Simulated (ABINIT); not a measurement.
Planning a run of ABINIT 10.8.3.22 (patched build) on MgS (F-43m). The input:

```
acell 3*1.0 Angstrom
rprim 
  -0.000000000000 2.833120046800 2.833120046800
  2.833120046800 -0.000000000000 2.833120046800
  2.833120046800 2.833120046800 -0.000000000000
ntypat 2
znucl 12 16
natom 2
typat 1 2
xred 
  0.000000000000 0.000000000000 0.000000000000
  0.750000000000 0.750000000000 0.750000000000
pp_dirpath "pseudos"
pseudos "Mg.upf, S.upf"
ecut 38
ngkpt 4 4 4
nshiftk 1
shiftk 0 0 0
kptopt 1
chksymbreak 0
istwfk *1
occopt 1
irdwfk 1
optdriver 3
nband 96
ecuteps 4
inclvkb 2
awtr 1
symchi 1
gwcalctyp 1
nfreqre 0
nfreqim 8
gwrpacorr 1
indata_prefix "in"
outdata_prefix "out"
tmpdata_prefix "tmp"
```

```sh
abinit run.abi > log
```

Q: Estimate wall time and host memory on 1 MPI rank of Arm Neoverse V1, shared host.

It took 58 s; on shared hardware allow 29 s to 1.9 min. Peak host memory was 0.34 GiB.

[Paths, hosts, dates, memory and timing lines, banners, echoed tables and standing remarks are left out of the program output.]

[Logs are printed without paths, hosts, clocks, repeated set-up lines and the standing remarks that a program may print on its own settings, such as how far it seeks lower states.]

[Runs of the session that timed out or met a known fault of the program may be left out.]

[Hosts, paths, dates, database ids (printed as entryN), source tags and the programs' standing remarks are cut or masked in the printed files.]

[G0W0 gaps are taken among the corrected bands and points alone; a level outside them can change the order at an edge.]

[Where the unnamed code stands beside ABINIT at settings called matched, ABINIT's density can come from a denser mesh and the files from another edition; pairs whose starting gaps differed by over 0.03 eV were left out, so agreement reads better than it is.]
